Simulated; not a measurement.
# The valence band of GdTiSi as photoemission sees it, part 3 of 5

What would valence photoemission of GdTiSi look like, and what sets its shape?

DFT, PBEsol, plane-wave PAW, default files, scalar-relativistic (the session's first sound run).

So far. Step 2 (The base run): At the Fermi level the DOS is 4.63 states/eV a cell, and on the broadened curves Ti 3d holds 52 % of the total there. Step 3 (With spin–orbit coupling): Of the bands kept, 5 cross the Fermi level on this path (spinor bands, one electron each).

## (4) Antiparallel moments

This step: DFT, PBEsol, plane-wave PAW, default files, scalar-relativistic.

The spectrum can hang on the magnetic order, so an antiparallel start is tried.

input.yaml reads:

```yaml
crystal:
  lattice:
    - [4.046, 0.0, 0.0]
    - [0.0, 4.046, 0.0]
    - [0.0, 0.0, 7.64]
  atoms:
    - { symbol: Gd, position: [0.0, 0.5, 0.349], spin: 7.0 }
    - { symbol: Gd, position: [0.5, 0.0, 0.651], spin: -7.0 }
    - { symbol: Ti, position: [0.5, 0.5, 0.0], spin: 1.0 }
    - { symbol: Ti, position: [0.0, 0.0, 0.0], spin: -1.0 }
    - { symbol: Si, position: [0.0, 0.5, 0.756] }
    - { symbol: Si, position: [0.5, 0.0, 0.244] }
magnetization:
  spin_polarized: true
kpoints:
  mp_grid: { grid: [8, 8, 6] }
  band_path:
    path:
      - [[0.0, 0.0, 0.0], [0.0, 0.5, 0.0], [0.5, 0.5, 0.0], [0.0, 0.0, 0.0], [0.0, 0.0, 0.5], [0.0, 0.5, 0.5], [0.5, 0.5, 0.5], [0.0, 0.0, 0.5]]
      - [[0.0, 0.5, 0.0], [0.0, 0.5, 0.5]]
      - [[0.5, 0.5, 0.0], [0.5, 0.5, 0.5]]
    npoints: 10
scf:
  occupations: { method: fermi_dirac, width: 0.05 }
  n_extra_bands: 16
hamiltonian:
  xc: pbesol
  pseudopotentials: { kind: paw }
output:
  forces: true
  stress: true
  dos:
    projected: true
    de: 0.05
    e_range: [-30, 12]
    nscf_kmesh: { grid: [14, 14, 8] }
  fatbands: true
```

Started as:

```console
> dft run input.yaml --threads 4 --pin off --max-ram 8192MiB --backend cpu --events-out ev --progress --plain --runs-dir out
```

Numbers of over 12 decimals in the logs are rounded to 6 here.

Log:

```text
[...]
Crystal: 6 atoms, lattice volume = 125.068 Å³
Basis set: ecut = 420 eV, 2457 PW (Γ), exchange–correlation on 60×60×108 points (8 copies of the dense FFT grid, shifted against one another)
Bands: 50, of which v1, the nominal top of the filled ones, is band 34 counted from 1 (33 counted from 0)
Symmetry: 4 space group operations
[...]
k-points: 100 of 384 (time reversal used)
[...]
Starting moments: Σ|m| = 16 μB on 4 of 6 sites
Starting magnetic order: antiferromagnet; an inversion exchanges its spin sublattices: spin-degenerate at every k-point
[...]
SCF iter   1: F=—  HF=-24651.480239 eV  |F-HF|=—  |Δ(HF+E_count)|=         —  Δρ=3.73e-2 (↑3.73e-2 ↓3.72e-2)  dr2=6.42e0  dr2_m=9.52e-1  M=-0.000 μB ∫|m|=14.253 μB  β_m=0.30  ethr=3.10e-3  ⟨swp⟩=6.0  Hψ=44106  notcnv=0  defer=95
[...]
SCF iter  13: F=-24650.623696 eV  HF=-24650.623696 eV  |F-HF|=5.80e-9  |Δ(HF+E_count)|=   5.79e-9  Δρ=1.19e-6 (↑9.18e-7 ↓1.19e-6)  dr2=8.25e-9  dr2_m=7.86e-10  M=0.000 μB ∫|m|=14.486 μB  ethr=2.44e-11  ⟨swp⟩=11.2  Hψ=36827  notcnv=0
SCF 1 converged in 13 iterations: F = -24650.623696 eV  dr2 = 8.25e-9
[...]
SCF converged after 13 iterations
Magnetization: 0.0004 μB (34.0002 up, 33.9998 down)
Absolute magnetization: 14.5020 μB (∫|ρ↑−ρ↓|, with the PAW one-centre terms)
[...]
Per-site moments (μB) at R_I (Å): [(6.998387, 1.225658), (-6.998420, 1.225658), (0.000189882, 1.134759), (0.000144381, 1.134759), (0.025334, 1.134759), (-0.025330, 1.134759)]
Free energy (F): -24650.623696 eV
[...]
Internal energy: -24650.559081 eV  (E = F + TS)
E sigma→0 (E₀):  -24650.591389 eV
Entropy (-TS):   -0.064614 eV (-10.769 meV/atom)
Fermi energy:    12.059084 eV
[...]
--- Forces (eV/Å), atoms counted from 1 ---
  atom   1  Gd     0.00000000     0.00000000    -0.31500831
  atom   2  Gd     0.00000000     0.00000000     0.31502164
  atom   3  Ti     0.00000000     0.00000000    -0.00000055
  atom   4  Ti     0.00000000     0.00000000    -0.00001798
  atom   5  Si     0.00000000     0.00000000     0.65957744
  atom   6  Si     0.00000000     0.00000000    -0.65957057
  max |Σ_I F_I| component: 1.67e-6 eV/Å
--- Stress (GPa, compression-positive) ---
       -3.232288       0.000000       0.000000
        0.000000      -3.232361       0.000000
        0.000000       0.000000      -3.709342
  P = ⅓ Tr σ = -3.3913 GPa (-33.913 kbar)
--- Band table (eV; the first three rows and the last of 200) ---
  k-point 0 ↑: bands = [... 30 lower, 11.1507, 11.3796, 11.9684, 12.1129, 12.1129, 12.6417, 13.0046, 13.0046, ... 12 higher]
  k-point 1 ↑: bands = [... 30 lower, 11.2926, 11.3812, 12.0440, 12.0441, 12.0713, 12.4700, 13.0306, 13.0306, ... 12 higher]
  k-point 2 ↑: bands = [... 30 lower, 11.3845, 11.6226, 11.9101, 11.9101, 12.0976, 12.1727, 13.0775, 13.0775, ... 12 higher]
  k-point 99 ↓: bands = [... 30 lower, 10.6482, 11.4118, 11.5924, 11.9715, 11.9715, 12.2060, 12.2062, 13.0660, ... 12 higher]
```

Wall time 2.5 min (4 threads of Arm Neoverse V2, shared host); peak memory 1.9 GiB; 9.9 min of CPU time.

Numbers from this step:

* free energy: -24650.6237 eV
* energy at zero smearing: -24650.5914 eV
* smearing term TS: 0.06461 eV
* Fermi energy: 12.06 eV
* absolute magnetization: 14.50 μB
* site moments: 6.998, -6.998, 1.90e-4, 1.44e-4, 0.02533, -0.02533 μB
* symmetry operations: 4
* pressure: -3.391 GPa
* share of occupied states in no projected shell: 0.0068 of the occupied states in the window
* DOS at the Fermi level: 7.495 states/eV/cell

Electronic bands along the path, in eV, zero at the Fermi level; # counts the bands kept:

| point | up #17 | up #18 | up #19 | up #20 | down #17 | down #18 | down #19 | down #20 |
| --- | --- | --- | --- | --- | --- | --- | --- | --- |
| Γ | -0.09 | 0.06 | 0.06 | 0.58 | -0.09 | 0.06 | 0.06 | 0.58 |
| halfway | -0.34 | -0.08 | 0.44 | 0.66 | -0.34 | -0.08 | 0.44 | 0.66 |
| X | -0.40 | 0.29 | 0.35 | 0.42 | -0.40 | 0.29 | 0.35 | 0.42 |
| halfway | -0.46 | -0.15 | -0.09 | 0.46 | -0.45 | -0.15 | -0.09 | 0.46 |
| M | -0.27 | -0.17 | -0.17 | 0.27 | -0.27 | -0.17 | -0.17 | 0.27 |
| halfway | -0.47 | -0.06 | 0.01 | 0.53 | -0.47 | -0.05 | 0.01 | 0.53 |
| Γ | -0.09 | 0.06 | 0.06 | 0.58 | -0.09 | 0.06 | 0.06 | 0.58 |
| halfway | -0.08 | -0.08 | 0.08 | 0.23 | -0.08 | -0.08 | 0.08 | 0.23 |
| Z | -0.21 | -0.21 | -0.20 | 0.09 | -0.21 | -0.21 | -0.20 | 0.09 |
| halfway | -0.37 | -0.18 | 0.26 | 0.78 | -0.37 | -0.18 | 0.26 | 0.78 |
| R | -0.37 | 0.43 | 0.52 | 0.69 | -0.37 | 0.43 | 0.52 | 0.69 |
| halfway | -0.30 | -0.16 | -0.08 | 0.43 | -0.30 | -0.16 | -0.08 | 0.43 |
| A | -0.47 | -0.09 | -0.09 | 0.15 | -0.47 | -0.09 | -0.09 | 0.15 |
| halfway | -0.23 | -0.20 | -0.04 | 0.62 | -0.23 | -0.20 | -0.04 | 0.62 |
| Z | -0.21 | -0.21 | -0.20 | 0.09 | -0.21 | -0.21 | -0.20 | 0.09 |
| jump to X | -0.40 | 0.29 | 0.35 | 0.42 | -0.40 | 0.29 | 0.35 | 0.42 |
| halfway | -0.41 | 0.42 | 0.52 | 0.53 | -0.41 | 0.42 | 0.52 | 0.53 |
| R | -0.37 | 0.43 | 0.52 | 0.69 | -0.37 | 0.43 | 0.52 | 0.69 |
| jump to M | -0.27 | -0.17 | -0.17 | 0.27 | -0.27 | -0.17 | -0.17 | 0.27 |
| halfway | -0.37 | -0.14 | -0.14 | 0.22 | -0.37 | -0.14 | -0.14 | 0.22 |
| A | -0.47 | -0.09 | -0.09 | 0.15 | -0.47 | -0.09 | -0.09 | 0.15 |

Of the projections kept (Gd s, Gd d, Gd f, Ti s, Ti d, Si s, Si p, not projected), the largest for each band there; the rest of the weight can lie on other orbitals:

| point | up #17 | up #18 | up #19 | up #20 | down #17 | down #18 | down #19 | down #20 |
| --- | --- | --- | --- | --- | --- | --- | --- | --- |
| Γ | Ti d 0.60 | Si p 0.67 | Si p 0.67 | Gd d 0.46 | Ti d 0.60 | Si p 0.67 | Si p 0.67 | Gd d 0.46 |
| X | Ti d 0.56 | Gd d 0.41 | Ti d 0.51 | Ti d 0.70 | Ti d 0.56 | Gd d 0.41 | Ti d 0.51 | Ti d 0.70 |
| M | Si p 0.30 | Ti d 0.58 | Ti d 0.58 | Gd d 0.57 | Si p 0.30 | Ti d 0.58 | Ti d 0.58 | Gd d 0.57 |
| Γ | Ti d 0.60 | Si p 0.67 | Si p 0.67 | Gd d 0.46 | Ti d 0.60 | Si p 0.67 | Si p 0.67 | Gd d 0.46 |
| Z | Si p 0.61 | Ti d 0.36 | Gd d 0.54 | Ti d 0.69 | Si p 0.61 | Ti d 0.36 | Gd d 0.54 | Ti d 0.69 |
| R | Ti d 0.40 | Ti d 0.68 | Ti d 0.73 | Gd f 0.47 | Ti d 0.40 | Ti d 0.68 | Ti d 0.73 | Gd f 0.47 |

The two runs compared:

| quantity | this run | base run | difference |
| --- | --- | --- | --- |
| DOS at the Fermi level (states/eV/cell) | 7.4955 | 4.6255 | 2.87 |

Of the bands kept, 4 cross the Fermi level on this path, both spins counted.

## (5) With a Hubbard U

This step: DFT, PBEsol+U, plane-wave PAW, default files, scalar-relativistic.

Semilocal functionals spread d and f electrons too much; a Hubbard U localises them.

Edit input.yaml of step 4 so:

```diff
@@ -7,5 +7,5 @@
     - { symbol: Gd, position: [0.0, 0.5, 0.349], spin: 7.0 }
-    - { symbol: Gd, position: [0.5, 0.0, 0.651], spin: -7.0 }
+    - { symbol: Gd, position: [0.5, 0.0, 0.651], spin: 7.0 }
     - { symbol: Ti, position: [0.5, 0.5, 0.0], spin: 1.0 }
-    - { symbol: Ti, position: [0.0, 0.0, 0.0], spin: -1.0 }
+    - { symbol: Ti, position: [0.0, 0.0, 0.0], spin: 1.0 }
     - { symbol: Si, position: [0.0, 0.5, 0.756] }
@@ -28,2 +28,3 @@
   pseudopotentials: { kind: paw }
+  hubbard: [{ species: Ti, l: d, u_eff: 4 }, { species: Gd, l: f, u_eff: 6 }]
 output:
```

Log:

```text
[...]
Ti: projections on atomic orbitals take those of the free atom [Ne] 3s2 3p6 3d2 4s2, of charge +0.00 (hamiltonian.pseudopotentials.projection_atoms); the dataset's partial waves leave at most 4.1e-7 of an orbital's norm unspanned inside its sphere
Si: projections on atomic orbitals take those of the free atom [Ne] 3s2 3p2, of charge +0.00 (hamiltonian.pseudopotentials.projection_atoms); the dataset's partial waves leave at most 6.1e-8 of an orbital's norm unspanned inside its sphere
[...]
Crystal: 6 atoms, lattice volume = 125.068 Å³
Basis set: ecut = 420 eV, 2457 PW (Γ), exchange–correlation on 60×60×108 points (8 copies of the dense FFT grid, shifted against one another)
Bands: 50, of which v1, the nominal top of the filled ones, is band 34 counted from 1 (33 counted from 0)
Symmetry: 16 space group operations
[...]
k-points: 60 of 384
[...]
Starting moments: Σ|m| = 16 μB on 4 of 6 sites
[...]
SCF iter   1: F=—  HF=-24641.300722 eV  |F-HF|=—  |Δ(HF+E_count)|=         —  Δρ=4.91e-2 (↑3.54e-2 ↓4.91e-2)  dr2=7.84e0  dr2_m=7.99e-1  M=16.456 μB ∫|m|=16.640 μB  β_m=0.30  ethr=3.10e-3  ⟨swp⟩=7.2  Hψ=27384  notcnv=0  defer=1
[...]
SCF iter  27: F=-24643.506579 eV  HF=-24643.506579 eV  |F-HF|=1.27e-9  |Δ(HF+E_count)|=   1.91e-8  Δρ=1.32e-6 (↑1.32e-6 ↓3.38e-7)  dr2=3.47e-9  dr2_m=4.30e-10  M=19.577 μB ∫|m|=20.083 μB  ethr=3.29e-11  ⟨swp⟩=2.1  Hψ=16997  notcnv=0
SCF 1 converged in 27 iterations: F = -24643.506579 eV  dr2 = 3.47e-9
[...]
SCF converged after 27 iterations
an eigenvalue changed by more than its tolerance at an iteration that met the thresholds in force, so the SCF went on 1 time: the last check found none over its tolerance
Magnetization: 19.5771 μB (43.7886 up, 24.2114 down)
Absolute magnetization: 20.0832 μB (∫|ρ↑−ρ↓|, with the PAW one-centre terms)
[...]
Per-site moments (μB) at R_I (Å): [(7.286432, 1.225658), (7.286432, 1.225658), (1.538638, 1.134759), (1.538638, 1.134759), (-0.114458, 1.134759), (-0.114458, 1.134759)]
Free energy (F): -24643.506579 eV
[...]
Internal energy: -24643.485720 eV  (E = F + TS)
E sigma→0 (E₀):  -24643.496149 eV
Entropy (-TS):   -0.020859 eV (-3.477 meV/atom)
Fermi energy:    12.643442 eV
[...]
--- Forces (eV/Å), atoms counted from 1 ---
  atom   1  Gd     0.00000000     0.00000000     0.73846653
  atom   2  Gd     0.00000000     0.00000000    -0.73846653
  atom   3  Ti     0.00000000     0.00000000     0.00000000
  atom   4  Ti     0.00000000     0.00000000     0.00000000
  atom   5  Si     0.00000000     0.00000000     0.12879414
  atom   6  Si     0.00000000     0.00000000    -0.12879414
  max |Σ_I F_I| component: 1.11e-16 eV/Å
--- Stress (GPa, compression-positive) ---
        3.137698       0.000000       0.000000
        0.000000       3.137698       0.000000
        0.000000       0.000000       0.255711
  P = ⅓ Tr σ = 2.1770 GPa (21.770 kbar)
--- Band table (eV; the first three rows and the last of 120) ---
  k-point 0 ↑: bands = [... 30 lower, 4.7885, 4.8799, 7.4348, 9.2565, 9.9209, 10.3925, 10.4548, 10.4548, ... 12 higher]
  k-point 1 ↑: bands = [... 30 lower, 4.7881, 4.8537, 7.4619, 9.2574, 9.6682, 10.4694, 10.4739, 10.4739, ... 12 higher]
  k-point 2 ↑: bands = [... 30 lower, 4.7873, 4.8260, 7.5372, 9.2592, 9.2823, 10.5152, 10.5152, 10.6948, ... 12 higher]
  k-point 59 ↓: bands = [... 30 lower, 15.5488, 15.5488, 15.8165, 15.8165, 15.9266, 15.9266, 15.9877, 15.9877, ... 12 higher]
Occupation matrices written to <dir>
```

Elapsed: 82 s, on 4 threads; peak memory 2 GiB.

Numbers from this step:

```yaml
free_energy: -24643.5066 eV
energy_at_zero_smearing: -24643.4961 eV
smearing_term_ts: 0.02086 eV
fermi_energy: 12.64 eV
magnetization: 19.58 μB
absolute_magnetization: 20.08 μB
site_moments: 7.286, 7.286, 1.539, 1.539, -0.1145, -0.1145 μB
symmetry_operations: 16
pressure: 2.177 GPa
share_of_occupied_states_in_no_projected_shell: 0.0071 of the occupied states in the window
dos_at_the_fermi_level: 1.941 states/eV/cell
```

Electronic bands along the path, in eV, zero at the Fermi level; # counts the bands kept:

| point | up #27 | up #28 | up #29 | up #30 | down #8 | down #9 | down #10 | down #11 |
| --- | --- | --- | --- | --- | --- | --- | --- | --- |
| Γ | 0.07 | 0.46 | 0.79 | 0.79 | -0.55 | -0.19 | -0.19 | 0.80 |
| halfway | -0.24 | -0.19 | -0.08 | 0.86 | -0.67 | -0.26 | 0.75 | 0.77 |
| X | -0.75 | -0.75 | 0.65 | 0.65 | -1.35 | 0.20 | 0.20 | 1.03 |
| halfway | -0.79 | -0.79 | 1.07 | 1.07 | -1.38 | 0.17 | 0.17 | 0.45 |
| M | -0.79 | -0.79 | 1.41 | 1.41 | -1.84 | -0.02 | -0.02 | 0.52 |
| halfway | -0.57 | -0.32 | 0.66 | 0.78 | -1.68 | 0.13 | 0.28 | 0.50 |
| Γ | 0.07 | 0.46 | 0.79 | 0.79 | -0.55 | -0.19 | -0.19 | 0.80 |
| halfway | -0.72 | 0.93 | 0.93 | 1.26 | -0.31 | -0.31 | -0.15 | 0.53 |
| Z | -0.83 | 1.30 | 1.30 | 1.35 | -0.45 | -0.45 | 0.23 | 0.37 |
| halfway | -0.27 | 0.15 | 0.23 | 0.96 | -0.97 | 0.16 | 0.44 | 1.00 |
| R | -0.48 | -0.48 | 0.11 | 0.11 | -1.33 | 0.21 | 0.21 | 1.58 |
| halfway | -0.72 | -0.72 | 0.74 | 0.74 | -1.51 | 0.36 | 0.36 | 0.73 |
| A | -0.81 | -0.81 | 1.49 | 1.49 | -1.67 | 0.37 | 0.37 | 0.62 |
| halfway | -0.91 | -0.11 | 0.17 | 1.22 | -1.52 | 0.51 | 0.54 | 0.55 |
| Z | -0.83 | 1.30 | 1.30 | 1.35 | -0.45 | -0.45 | 0.23 | 0.37 |
| jump to X | -0.75 | -0.75 | 0.65 | 0.65 | -1.35 | 0.20 | 0.20 | 1.03 |
| halfway | -0.63 | -0.63 | 0.46 | 0.46 | -1.34 | 0.18 | 0.18 | 1.38 |
| R | -0.48 | -0.48 | 0.11 | 0.11 | -1.33 | 0.21 | 0.21 | 1.58 |
| jump to M | -0.79 | -0.79 | 1.41 | 1.41 | -1.84 | -0.02 | -0.02 | 0.52 |
| halfway | -0.80 | -0.80 | 1.45 | 1.45 | -1.77 | 0.18 | 0.18 | 0.56 |
| A | -0.81 | -0.81 | 1.49 | 1.49 | -1.67 | 0.37 | 0.37 | 0.62 |

Of the projections kept (Gd s, Gd d, Gd f, Ti s, Ti d, Si s, Si p, not projected), the largest for each band there; the rest of the weight can lie on other orbitals:

| point | up #27 | up #28 | up #29 | up #30 | down #8 | down #9 | down #10 | down #11 |
| --- | --- | --- | --- | --- | --- | --- | --- | --- |
| Γ | Gd d 0.93 | Ti d 0.61 | Gd d 0.47 | Gd d 0.47 | Ti d 0.43 | Si p 0.77 | Si p 0.77 | Gd d 0.87 |
| X | Ti d 0.46 | Ti d 0.46 | Ti d 0.80 | Ti d 0.80 | Si p 0.51 | Gd d 0.50 | Gd d 0.50 | Gd d 0.42 |
| M | Gd d 0.73 | Gd d 0.73 | Ti d 0.96 | Ti d 0.96 | Si p 0.66 | Ti d 0.34 | Ti d 0.34 | Gd d 0.64 |
| Γ | Gd d 0.93 | Ti d 0.61 | Gd d 0.47 | Gd d 0.47 | Ti d 0.43 | Si p 0.77 | Si p 0.77 | Gd d 0.87 |
| Z | Si p 0.64 | Ti d 0.89 | Ti d 0.89 | Ti d 1.00 | Si p 0.71 | Gd d 0.96 | Gd d 0.65 | Ti d 0.46 |
| R | Ti d 0.56 | Ti d 0.56 | Gd d 0.48 | Gd d 0.48 | Si p 0.52 | Gd d 0.40 | Gd d 0.40 | Ti d 0.52 |

Maxima picked by a test of local sharpness, so broad peaks and shoulders can be missing; peaks within 0.45 eV of a curve's cut are left out. Valence peaks, by row:

| photon energy (eV) | binding energy (eV) | height (% of the maximum within 13 eV) | main shell | its share (%) |
| --- | --- | --- | --- | --- |
| 21.2 | 7.9 | 43.54 | Gd 4f | 74.38 |
| 21.2 | 7.3 | 36.34 | Gd 5d | 64.46 |
| 21.2 | 4.35 | 22.39 | Gd 5d | 58.29 |
| 21.2 | 1.55 | 100 | Gd 5d | 54.78 |
| 21.2 | 0.8 | 82.69 | Gd 5d | 76.93 |
| 60 | 22.6 | 28.08 | Gd 5p | 98.67 |
| 60 | 20.15 | 26.76 | Gd 5p | 98.41 |
| 60 | 7.9 | 100 | Gd 4f | 96.64 |
| 60 | 4.3 | 6.235 | Ti 3d | 65.2 |
| 60 | 1.6 | 28.83 | Ti 3d | 75.24 |
| 1487 | 22.6 | 34.63 | Gd 5p | 99.71 |
| 1487 | 20.15 | 32.93 | Gd 5p | 99.64 |
| 1487 | 7.9 | 100 | Gd 4f | 98.39 |
| 8048 | 22.6 | 881.3 | Gd 5p | 99.89 |
| 8048 | 20.15 | 837.8 | Gd 5p | 99.87 |
| 8048 | 7.9 | 100 | Gd 4f | 80.07 |
| 8048 | 4.35 | 9.568 | Gd 5d | 31.04 |
| 8048 | 3.3 | 13.6 | Gd 5d | 37.01 |
| 8048 | 1.55 | 17.18 | Gd 5d | 72.57 |
| 8048 | 0.8 | 16.25 | Gd 5d | 89.1 |
| 9252 | 22.6 | 1111 | Gd 5p | 99.9 |
| 9252 | 20.15 | 1056 | Gd 5p | 99.87 |
| 9252 | 7.9 | 100 | Gd 4f | 75.48 |
| 9252 | 4.35 | 11.67 | Ti 4s | 30.6 |
| 9252 | 3.3 | 16.51 | Gd 5d | 33.41 |
| 9252 | 1.6 | 19.55 | Gd 5d | 69.4 |
| 9252 | 0.8 | 18.07 | Gd 5d | 87.78 |

Spectra as before, but with a recipe of its own (widths, and in some runs the light), which changes peak heights and what is resolved: Gaussian 0.45 eV, Lorentzian 0.1 eV plus 0 times the binding energy, linear light, analyser at 0°, Fermi edge at 20 K; some photon energies differ too.

The two runs compared:

| quantity | this run | base run | difference |
| --- | --- | --- | --- |
| DOS at the Fermi level (states/eV/cell) | 1.9414 | 4.6255 | -2.68 |

(Part 3 of 5 ends here.)

[Logs are printed without paths, hosts, clocks, repeated set-up lines and the standing remarks that a program may print on its own settings, such as how far it seeks lower states.]

[Hosts, paths, dates, database ids (printed as entryN), source tags and the programs' standing remarks are cut or masked in the printed files.]

[Maps of the electrostatic potential energy from the program leave out the sawtooth potential of an applied field or a dipole correction, so their vacuum need not be flat; work functions include it.]

[Peak lists hold at most the 14 tallest peaks of each spectrum; further lines can be left out.]
